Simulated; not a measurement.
# H_N in Al3GaN4 (Pm), charge +1

One charge state (+1) of a hydrogen on a lattice site in Al3GaN4 (Pm), run in a cell of 96 host atoms with 1 N taken out and 1 H put in.

Calculated with an electronic-structure code; plane-wave PAW DFT, PBEsol; relaxation and single points of a defect supercell at fixed charge in a uniform background.

**1. Starting point**

The cell holds 96 atoms: 36 Al, 12 Ga, 47 N and 1 H. Its edges and angles: a = 10.087 Å, b = 9.390 Å, c = 10.836 Å, α = 90.0°, β = 90.0°, γ = 90.0°. It derives from Al3GaN4 (space group Pm). Nearest the centre at fractional (0.561, 0.500, 0.584): H78 at 0.00 Å, Al66 at 1.90 Å, Al91 at 1.90 Å, Al75 at 1.90 Å, Al73 at 1.91 Å, N23 at 3.07 Å, N48 at 3.09 Å, N32 at 3.09 Å. The cell carries charge +1.

The host's dielectric constants go in as inputs: (4.99, 4.79, 4.80) for the electrons alone, (9.98, 8.63, 8.67) with the ions, from a response run on this crystal (DFPT, PBEsol) at that run's own cell.

The cell's shortest repeat is 9.4 Å.

Spin is on, and the cell's moment is fixed at 1 μB.

**2. Relaxing the atoms, PBEsol**

Random displacements of about 0.05 Å break the site symmetry at the start, so that the relaxation can reach a distorted minimum if there is one. Forces are taken at one point at (¼, ¼, ¼). The cell holds 1 electron fewer than the neutral one, with a uniform background that keeps it neutral on the whole. The electron count is odd, so at least one spin is unpaired; this run locks the moment at 1 μB.

qp1_M1.relax/input.yaml reads:

```yaml
crystal:
  lattice:
    - [10.08692036, 0.0, 0.00025278]
    - [0.0, 9.39015678, 0.0]
    - [-0.00644816, 0.0, 10.83601904]
  atoms:
    - { symbol: Al, position: [0.25011429, 0.16666667, 0.08366547] }
    - { symbol: Al, position: [0.00045975, 0.16666667, 0.41740262] }
    - { symbol: Al, position: [0.00054363, 0.0, 0.16584607] }
    - { symbol: Ga, position: [0.24970976, 0.0, 0.33310101] }
    - { symbol: "N", position: [0.05558729, 0.0, 0.33316331] }
    - { symbol: "N", position: [0.06122767, 0.16666667, 0.08357752] }
    - { symbol: "N", position: [0.31256195, 0.16666667, 0.42009678] }
    - { symbol: "N", position: [0.31159516, 0.0, 0.16314772] }
    - { symbol: Al, position: [0.25011429, 0.16666667, 0.58366547] }
    - { symbol: Al, position: [0.00045975, 0.16666667, 0.91740262] }
    - { symbol: Al, position: [0.00054363, 0.0, 0.66584607] }
    - { symbol: Ga, position: [0.24970976, 0.0, 0.83310101] }
    - { symbol: "N", position: [0.05558729, 0.0, 0.83316331] }
    - { symbol: "N", position: [0.06122767, 0.16666667, 0.58357752] }
    - { symbol: "N", position: [0.31256195, 0.16666667, 0.92009678] }
    - { symbol: "N", position: [0.31159516, 0.0, 0.66314772] }
    - { symbol: Al, position: [0.25011429, 0.5, 0.08366547] }
    - { symbol: Al, position: [0.00045975, 0.5, 0.41740262] }
    - { symbol: Al, position: [0.00054363, 0.33333333, 0.16584607] }
    - { symbol: Ga, position: [0.24970976, 0.33333333, 0.33310101] }
    - { symbol: "N", position: [0.05558729, 0.33333333, 0.33316331] }
    - { symbol: "N", position: [0.06122767, 0.5, 0.08357752] }
    - { symbol: "N", position: [0.31256195, 0.5, 0.42009678] }
    - { symbol: "N", position: [0.31159516, 0.33333333, 0.16314772] }
    - { symbol: Al, position: [0.25011429, 0.5, 0.58366547] }
    - { symbol: Al, position: [0.00045975, 0.5, 0.91740262] }
    - { symbol: Al, position: [0.00054363, 0.33333333, 0.66584607] }
    - { symbol: Ga, position: [0.24970976, 0.33333333, 0.83310101] }
    - { symbol: "N", position: [0.05558729, 0.33333333, 0.83316331] }
    - { symbol: "N", position: [0.06122767, 0.5, 0.58357752] }
    - { symbol: "N", position: [0.31256195, 0.5, 0.92009678] }
    - { symbol: "N", position: [0.31159516, 0.33333333, 0.66314772] }
    - { symbol: Al, position: [0.25011429, 0.83333333, 0.08366547] }
    - { symbol: Al, position: [0.00045975, 0.83333333, 0.41740262] }
    - { symbol: Al, position: [0.00054363, 0.66666667, 0.16584607] }
    - { symbol: Ga, position: [0.24970976, 0.66666667, 0.33310101] }
    - { symbol: "N", position: [0.05558729, 0.66666667, 0.33316331] }
    - { symbol: "N", position: [0.06122767, 0.83333333, 0.08357752] }
    - { symbol: "N", position: [0.31256195, 0.83333333, 0.42009678] }
    - { symbol: "N", position: [0.31159516, 0.66666667, 0.16314772] }
    - { symbol: Al, position: [0.25011429, 0.83333333, 0.58366547] }
    - { symbol: Al, position: [0.00045975, 0.83333333, 0.91740262] }
    - { symbol: Al, position: [0.00054363, 0.66666667, 0.66584607] }
    - { symbol: Ga, position: [0.24970976, 0.66666667, 0.83310101] }
    - { symbol: "N", position: [0.05558729, 0.66666667, 0.83316331] }
    - { symbol: "N", position: [0.06122767, 0.83333333, 0.58357752] }
    - { symbol: "N", position: [0.31256195, 0.83333333, 0.92009678] }
    - { symbol: "N", position: [0.31159516, 0.66666667, 0.66314772] }
    - { symbol: Al, position: [0.75011429, 0.16666667, 0.08366547] }
    - { symbol: Al, position: [0.50045975, 0.16666667, 0.41740262] }
    - { symbol: Al, position: [0.50054363, 0.0, 0.16584607] }
    - { symbol: Ga, position: [0.74970976, 0.0, 0.33310101] }
    - { symbol: "N", position: [0.55558729, 0.0, 0.33316331] }
    - { symbol: "N", position: [0.56122767, 0.16666667, 0.08357752] }
    - { symbol: "N", position: [0.81256195, 0.16666667, 0.42009678] }
    - { symbol: "N", position: [0.81159516, 0.0, 0.16314772] }
    - { symbol: Al, position: [0.75011429, 0.16666667, 0.58366547] }
    - { symbol: Al, position: [0.50045975, 0.16666667, 0.91740262] }
    - { symbol: Al, position: [0.50054363, 0.0, 0.66584607] }
    - { symbol: Ga, position: [0.74970976, 0.0, 0.83310101] }
    - { symbol: "N", position: [0.55558729, 0.0, 0.83316331] }
    - { symbol: "N", position: [0.56122767, 0.16666667, 0.58357752] }
    - { symbol: "N", position: [0.81256195, 0.16666667, 0.92009678] }
    - { symbol: "N", position: [0.81159516, 0.0, 0.66314772] }
    - { symbol: Al, position: [0.75011429, 0.5, 0.08366547] }
    - { symbol: Al, position: [0.50045975, 0.5, 0.41740262] }
    - { symbol: Al, position: [0.50054363, 0.33333333, 0.16584607] }
    - { symbol: Ga, position: [0.74970976, 0.33333333, 0.33310101] }
    - { symbol: "N", position: [0.55558729, 0.33333333, 0.33316331] }
    - { symbol: "N", position: [0.56122767, 0.5, 0.08357752] }
    - { symbol: "N", position: [0.81256195, 0.5, 0.42009678] }
    - { symbol: "N", position: [0.81159516, 0.33333333, 0.16314772] }
    - { symbol: Al, position: [0.75011429, 0.5, 0.58366547] }
    - { symbol: Al, position: [0.50045975, 0.5, 0.91740262] }
    - { symbol: Al, position: [0.50054363, 0.33333333, 0.66584607] }
    - { symbol: Ga, position: [0.74970976, 0.33333333, 0.83310101] }
    - { symbol: "N", position: [0.55558729, 0.33333333, 0.83316331] }
    - { symbol: H, position: [0.56122767, 0.5, 0.58357752] }
    - { symbol: "N", position: [0.81256195, 0.5, 0.92009678] }
    - { symbol: "N", position: [0.81159516, 0.33333333, 0.66314772] }
    - { symbol: Al, position: [0.75011429, 0.83333333, 0.08366547] }
    - { symbol: Al, position: [0.50045975, 0.83333333, 0.41740262] }
    - { symbol: Al, position: [0.50054363, 0.66666667, 0.16584607] }
    - { symbol: Ga, position: [0.74970976, 0.66666667, 0.33310101] }
    - { symbol: "N", position: [0.55558729, 0.66666667, 0.33316331] }
    - { symbol: "N", position: [0.56122767, 0.83333333, 0.08357752] }
    - { symbol: "N", position: [0.81256195, 0.83333333, 0.42009678] }
    - { symbol: "N", position: [0.81159516, 0.66666667, 0.16314772] }
    - { symbol: Al, position: [0.75011429, 0.83333333, 0.58366547] }
    - { symbol: Al, position: [0.50045975, 0.83333333, 0.91740262] }
    - { symbol: Al, position: [0.50054363, 0.66666667, 0.66584607] }
    - { symbol: Ga, position: [0.74970976, 0.66666667, 0.83310101] }
    - { symbol: "N", position: [0.55558729, 0.66666667, 0.83316331] }
    - { symbol: "N", position: [0.56122767, 0.83333333, 0.58357752] }
    - { symbol: "N", position: [0.81256195, 0.83333333, 0.92009678] }
    - { symbol: "N", position: [0.81159516, 0.66666667, 0.66314772] }
  host:
    repeats: [2, 3, 2]
    atoms:
      - { symbol: Al, position: [0.50022857, 0.5, 0.16733093] }
      - { symbol: Al, position: [0.00091951, 0.5, 0.83480524] }
      # ... 6 more atoms of the perfect host
total_charge: 1
basis:
  ecutwfc: 420
  xc_grid: 2
hamiltonian:
  xc: pbesol
kpoints:
  mp_grid: { grid: [1, 1, 1], shift: [0.25, 0.25, 0.25] }
magnetization:
  spin_polarized: true
  initial_magnetization: 1
  spin_locking: { lock_magnetization: hard }
scf:
  occupations: { method: fixed }
  max_iter: 80
output:
  forces: true
  charged_corrections:
    epsilon: [4.99, 4.79, 4.8]
    static_epsilon: [9.98, 8.63, 8.67]
    defect_position: [0.561228, 0.5, 0.583578]
relax:
  f_tol: 0.02
  max_steps: 80
  random_displacement: { amplitude: 0.05, seed: 2141 }
checkpoint:
  write: "../qp1_M1.relax.run"
  compress: false
  write_wavefunctions: true
  write_every: 100000
```

Launch:

```sh
> dft run input.yaml --threads 8 --pin off --max-ram 14131MiB --backend cpu --events-out ev --progress --plain --runs-dir out
```

Numbers of over 12 decimals in the logs are rounded to 6 here.

What it wrote:

```text
[... repeated set-up lines and file paths are left out, and long positions are rounded to six places ...]
Engine: dft, aarch64-unknown-linux-gnu
Pseudopotentials: kind: paw
Pseudopotential: Al, paw, valence charge 3, recommended cutoff 420 eV (normal), Al.paw
Pseudopotential: Ga, paw, valence charge 13, recommended cutoff 420 eV (normal), Ga.paw
Pseudopotential: N, paw, valence charge 5, recommended cutoff 420 eV (normal), N.paw
Pseudopotential: H, paw, valence charge 1, recommended cutoff 420 eV (normal), H.paw
Functional definition: PBEsol
  exchange = pbesol_x
  correlation = pbesol_c
Crystal: 96 atoms, lattice volume = 1026.364 Å³
Basis set: ecut = 420 eV, 20007 PW (Γ), exchange–correlation on 144×128×150 points (8 copies of the dense FFT grid, shifted against one another)
Bands: 346, of which v1, the nominal top of the filled ones, is band 250 counted from 1 (249 counted from 0)
Symmetry: 1 space group operations
k-points: 1
Non-local potential: Al, projectors of the file, l = 0: 2, l = 1: 2, l = 2: 1
Non-local potential: Ga, projectors of the file, l = 0: 2, l = 1: 2, l = 2: 3, l = 3: 1
Non-local potential: N, projectors of the file, l = 0: 2, l = 1: 2, l = 2: 1
Non-local potential: H, projectors of the file, l = 0: 2, l = 1: 1
PAW form: soft (Blöchl's): semilocal exchange-correlation on the pseudo side does not see the compensation charge
PAW frozen core: Al, regenerated for the run's functional, and the local potential with it (the file was generated under x = pbe(κ = 0.804, μ = 0.219515), c = pbe(β = 0.066725))
PAW frozen core: Ga, regenerated for the run's functional, and the local potential with it (the file was generated under x = pbe(κ = 0.804, μ = 0.219515), c = pbe(β = 0.066725))
PAW frozen core: N, regenerated for the run's functional, and the local potential with it (the file was generated under x = pbe(κ = 0.804, μ = 0.219515), c = pbe(β = 0.066725))
PAW one-centre angular grid: Al, 110 points (default); XC on 64 Gauss nodes
PAW one-centre angular grid: Ga, 590 points (default); XC on 64 Gauss nodes
PAW one-centre angular grid: N, 110 points (default); XC on 64 Gauss nodes
PAW one-centre angular grid: H, 110 points (default); XC on 64 Gauss nodes
Initial density: superposition of atomic densities (chi_scale 0.1, normalization cell, long waves kept (reshape's long-wave potential 0.27 eV rms))
Starting moments: Σ|m| = 1 μB on 96 of 96 sites
Initial wavefunctions: pseudopotential atomic-orbital guess
Functional: x = pbesol(κ = 0.804, μ = 0.123457), c = pbesol(β = 0.046)
SCF iter   1: F=—  HF=-81781.678916 eV  |F-HF|=—  |Δ(HF+E_count)|=         —  Δρ=6.30e-2 (↑6.22e-2 ↓6.30e-2)  dr2=1.79e2  dr2_m=6.22e-2  M=1.000 μB ∫|m|=1.018 μB  β_m=0.30  ethr=3.10e-3  ⟨swp⟩=5.0  Hψ=2084  notcnv=0  defer=188
preconditioner: auto → Resta (q_TF=auto, 2.419 Å⁻¹)  ε∞=3.7  [insulator: Δε(μ)=0.140 eV  Ē_g=15.837 eV  n_scr=252 (ndim 8)  ℏωp=25.9 eV  f_vac=0.000  ε∞_Penn≈3.7]
spin=Collinear: Resta preconditioning applied to the charge; magnetization (m = ρ↑ − ρ↓) channel mixes plain (no charge-response kernel on spin).
SCF iter   2: F=—  HF=-81740.901243 eV  |F-HF|=—  |Δ(HF+E_count)|=    4.08e1  Δρ=3.30e-2 (↑3.24e-2 ↓3.30e-2)  dr2=4.67e1  dr2_m=3.62e-2  M=1.000 μB ∫|m|=1.020 μB  β_m=0.44  ethr=3.10e-3  ⟨swp⟩=3.0  Hψ=1219  notcnv=0  defer=186
SCF iter   3: F=—  HF=-81727.190725 eV  |F-HF|=—  |Δ(HF+E_count)|=    1.37e1  Δρ=1.27e-2 (↑1.27e-2 ↓1.27e-2)  dr2=4.07e0  dr2_m=6.87e-3  M=1.000 μB ∫|m|=1.038 μB  β_m=0.68  ethr=3.10e-3  ⟨swp⟩=3.0  Hψ=1030  notcnv=0  defer=188
SCF iter   4: F=—  HF=-81726.127211 eV  |F-HF|=—  |Δ(HF+E_count)|=    1.06e0  Δρ=1.48e-3 (↑1.48e-3 ↓1.44e-3)  dr2=8.39e-2  dr2_m=3.90e-4  M=1.000 μB ∫|m|=1.066 μB  β_m=0.79  ethr=8.15e-4  ⟨swp⟩=2.0  Hψ=997  notcnv=0  defer=189
SCF iter   5: F=—  HF=-81726.145597 eV  |F-HF|=—  |Δ(HF+E_count)|=   1.84e-2  Δρ=1.08e-3 (↑1.08e-3 ↓9.89e-4)  dr2=3.13e-2  dr2_m=4.09e-4  M=1.000 μB ∫|m|=1.071 μB  β_m=0.73  ethr=1.68e-5  ⟨swp⟩=3.0  Hψ=1013  notcnv=0  defer=189
SCF iter   6: F=—  HF=-81726.138292 eV  |F-HF|=—  |Δ(HF+E_count)|=   7.30e-3  Δρ=2.27e-4 (↑2.27e-4 ↓1.96e-4)  dr2=1.82e-3  dr2_m=2.86e-5  M=1.000 μB ∫|m|=1.073 μB  β_m=0.72  ethr=6.27e-6  ⟨swp⟩=2.5  Hψ=1009  notcnv=0  defer=189
SCF iter   7: F=—  HF=-81726.138064 eV  |F-HF|=—  |Δ(HF+E_count)|=   2.28e-4  Δρ=8.90e-5 (↑8.90e-5 ↓7.22e-5)  dr2=2.78e-4  dr2_m=4.83e-6  M=1.000 μB ∫|m|=1.073 μB  β_m=0.77  ethr=3.65e-7  ⟨swp⟩=2.0  Hψ=1191  notcnv=0  defer=189
SCF iter   8: F=—  HF=-81726.138107 eV  |F-HF|=—  |Δ(HF+E_count)|=   4.31e-5  Δρ=5.21e-5 (↑5.17e-5 ↓5.21e-5)  dr2=1.03e-4  dr2_m=2.51e-7  M=1.000 μB ∫|m|=1.073 μB  β_m=0.71  ethr=5.58e-8  ⟨swp⟩=2.0  Hψ=1006  notcnv=0  defer=189
SCF iter   9: F=—  HF=-81726.138095 eV  |F-HF|=—  |Δ(HF+E_count)|=   1.16e-5  Δρ=1.55e-5 (↑1.55e-5 ↓9.94e-6)  dr2=4.97e-6  dr2_m=5.82e-7  M=1.000 μB ∫|m|=1.073 μB  β_m=0.81  ethr=2.00e-9  ⟨swp⟩=2.0  Hψ=2203  notcnv=0
SCF iter  10: F=—  HF=-81726.138098 eV  |F-HF|=—  |Δ(HF+E_count)|=   2.23e-6  Δρ=1.24e-5 (↑1.24e-5 ↓4.27e-6)  dr2=2.94e-6  dr2_m=3.65e-7  M=1.000 μB ∫|m|=1.073 μB  β_m=0.90  ethr=9.96e-10  ⟨swp⟩=3.0  Hψ=1592  notcnv=0
[...]
relax step   6: F+E_penalty+E_count = -81729.42000238 eV  Δ(F+E_penalty+E_count) = -2.794e-2 eV  max|allowed force component| = 1.350e-1 eV/Å  Δτ_max = 0.1510 Å  (5 SCF iters, dr2 threshold 2.25e-5 eV, accepted)
relax step   7: F+E_penalty+E_count = -81729.43310551 eV  Δ(F+E_penalty+E_count) = -1.310e-2 eV  max|allowed force component| = 9.400e-2 eV/Å  Δτ_max = 0.0762 Å  (7 SCF iters, dr2 threshold 5.48e-6 eV, accepted)
relax step   8: F+E_penalty+E_count = -81729.43954265 eV  Δ(F+E_penalty+E_count) = -6.437e-3 eV  max|allowed force component| = 8.520e-2 eV/Å  Δτ_max = 0.0492 Å  (7 SCF iters, dr2 threshold 2.66e-6 eV, accepted)
relax step   9: F+E_penalty+E_count = -81729.44361250 eV  Δ(F+E_penalty+E_count) = -4.070e-3 eV  max|allowed force component| = 3.756e-2 eV/Å  Δτ_max = 0.0368 Å  (7 SCF iters, dr2 threshold 3.52e-6 eV, accepted)
relax step  10: F+E_penalty+E_count = -81729.44450565 eV  Δ(F+E_penalty+E_count) = -8.932e-4 eV  max|allowed force component| = 3.623e-2 eV/Å  Δτ_max = 0.0387 Å  (8 SCF iters, accepted)
relax step  11: F+E_penalty+E_count = -81729.44471041 eV  Δ(F+E_penalty+E_count) = -2.048e-4 eV  max|allowed force component| = 2.363e-2 eV/Å  Δτ_max = 0.0071 Å  (7 SCF iters, accepted)
[...]
relax step  12: F+E_penalty+E_count = -81729.44482864 eV  Δ(F+E_penalty+E_count) = -1.182e-4 eV  max|allowed force component| = 4.143e-3 eV/Å  Δτ_max = 0.0042 Å  (5 SCF iters, accepted)
NSCF: frozen V_eff on 1 k-points
the band table was solved once a step of the walk had ended and its energy, with any forces and stress, was formed, with the checks that follow a solve (3260 applications of the Hamiltonian). They found nothing against the state; [...]
SCF converged after 5 iterations
Magnetization: 1.0000 μB (250.0000 up, 249.0000 down)
Absolute magnetization: 1.0462 μB (∫|ρ↑−ρ↓|, with the PAW one-centre terms)
Spin contamination: 0.0025 ħ² per cell (⟨S²⟩ above its minimum at these occupations)
Per-site moments (μB) at R_I (Å): [(-2.581538543433851e-6, 0.776825), (3.275940512182146e-5, 0.780393), (-2.098069652690719e-6, 0.782366), [... 93 left out ...]
Free energy (F): -81729.444829 eV
Harris-Foulkes:  -81729.444829 eV  (|F-HF|=2.43e-8)
Internal energy: -81729.444829 eV  (E = F + TS)
E sigma→0 (E₀):  -81729.444829 eV
Fermi energy:    9.769157 (↑ 9.769157, ↓ 7.460778) eV
--- Per-component energies (eV) ---
  E_band       = 236.926617
  E_kinetic    = 8543.064182
  E_local      = -38319.088786  (includes V_loc(G=0)·N_el)
  E_nonlocal   = 7665.970559
  E_hartree    = 16905.608358
  E_xc         = -5095.582226
  E_vxc        = -5396.666999  (∫ρ·V_xc dr)
  E_paw        = -45589.090468  (= ΣΔE_a)
  E_vpaw       = -6067.586870  (= ΣTr[D̂ρ^β])
  E_aug_tail   = 0.002308  (compensation charges beyond the density's cutoff)
  E_ewald      = -25852.694140
  E_core_change = 12.365383  (= ΣΔE_core)
  E_smearing   = -0.000000  (= −TS)
  E_closure    = -0.000000  (closes the sum)
  E_deformation_potential = 17.313279  (in the stress; not in F)
  Σ components = -81729.444829   (vs F -81729.444829, Δ=0.00e0)
--- Forces (eV/Å), atoms counted from 1 ---
  atom   1  Al     0.00008204     0.00001413    -0.00006220
  atom   2  Al    -0.00064665     0.00080480     0.00060534
  [... 20 atoms left out ...]
  atom  23  N      0.00034050    -0.00015251    -0.00166285
  [... 8 atoms left out ...]
  atom  32  N     -0.00230279    -0.00063729    -0.00058136
  [... 15 atoms left out ...]
  atom  48  N     -0.00241921     0.00136062    -0.00045956
  [... 17 atoms left out ...]
  atom  66  Al    -0.00145198    -0.00056318     0.00414293
  [... 6 atoms left out ...]
  atom  73  Al    -0.00351625    -0.00090838     0.00167719
  [... 1 atom left out ...]
  atom  75  Al     0.00244598    -0.00180761    -0.00090221
  [... 2 atoms left out ...]
  atom  78  H      0.00104381     0.00013406    -0.00088645
  [... 1 atom left out ...]
  atom  80  N      0.00180236    -0.00039366     0.00062677
  [... 10 atoms left out ...]
  atom  91  Al     0.00189039     0.00015346    -0.00046912
  [... 4 atoms left out ...]
  atom  96  N      0.00193055     0.00045521    -0.00030633
  max |Σ_I F_I| component: 8.22e-5 eV/Å
--- Charged-cell corrections in eV (Makov–Payne, q = +1.000 e, ε = [9.980, 8.630, 8.670]) ---
  F (periodic)     = -81729.444829  (uncorrected; the corrections below are reported, never added to it)
  E_corr1          = +0.221687  (monopole, q²α_M/2ε̄L, of the cell on which ε is isotropic)
  F Makov-Payne    = -81729.223142  (F + E_corr1; no measured alignment; for a localised charge, not one spread in a band: unchecked)
  no potential alignment in this run, which stands beside a crystal: run the host's input off dft write-host-input, and read the two finished runs by dft place-levels (neither reads a slab, a wire or a sheet, whose cell leaves a vacuum)
--- Band table (eV) ---
  k-point 0 ↑: bands = ["-7.5455", "-7.2291", "-7.1725", "-7.1080", [... 338 left out ...] "17.3729", "17.3946", "17.4039", "17.4544"]
  k-point 0 ↓: bands = ["-7.5379", "-7.2197", "-7.1659", "-7.0997", [... 338 left out ...] "17.3814", "17.4108", "17.4214", "17.4699"]
--- Relaxed structure (12 steps of the walk, 12 accepted, 0 SCFs on fresh bases) ---
  F+E_penalty+E_count = -81729.44482864 eV   max|allowed force component| = 4.143e-3 eV/Å
  atoms:
    - { symbol: Al, position: [0.249979, 0.166127, 0.083260] }
    - { symbol: Al, position: [0.000845, 0.166624, 0.415592] }
    [... 20 atoms left out ...]
    - { symbol: N, position: [0.319236, 0.499980, 0.421739] }
    [... 8 atoms left out ...]
    - { symbol: N, position: [0.308167, 0.332090, 0.663241] }
    [... 15 atoms left out ...]
    - { symbol: N, position: [0.308110, 0.667797, 0.663266] }
    [... 17 atoms left out ...]
    - { symbol: Al, position: [0.506004, 0.499857, 0.404175] }
    [... 6 atoms left out ...]
    - { symbol: Al, position: [0.761929, 0.499843, 0.573442] }
    [... 1 atom left out ...]
    - { symbol: Al, position: [0.492065, 0.321898, 0.677124] }
    [... 2 atoms left out ...]
    - { symbol: H, position: [0.529562, 0.500190, 0.642068] }
    [... 1 atom left out ...]
    - { symbol: N, position: [0.808567, 0.335251, 0.660625] }
    [... 10 atoms left out ...]
    - { symbol: Al, position: [0.491921, 0.678190, 0.677320] }
    [... 4 atoms left out ...]
    - { symbol: N, position: [0.808535, 0.664520, 0.660587] }
```

Wall time 4.6 min (8 threads of Arm Neoverse V1, shared host); peak memory 3.9 GiB; 35 min of CPU time.

(Part 1 of 2 ends here.)

[Logs are printed without paths, hosts, clocks, repeated set-up lines and the standing remarks that a program may print on its own settings, such as how far it seeks lower states.]

[Hosts, paths, dates, database ids (printed as entryN), source tags and the programs' standing remarks are cut or masked in the printed files.]

[A defect's name tells the site on which it was built; relaxed atoms can leave that site.]

[For some hosts the program warned that the k-mesh of the response run may be too coarse for force constants and the static dielectric constant; such warnings are not shown here.]
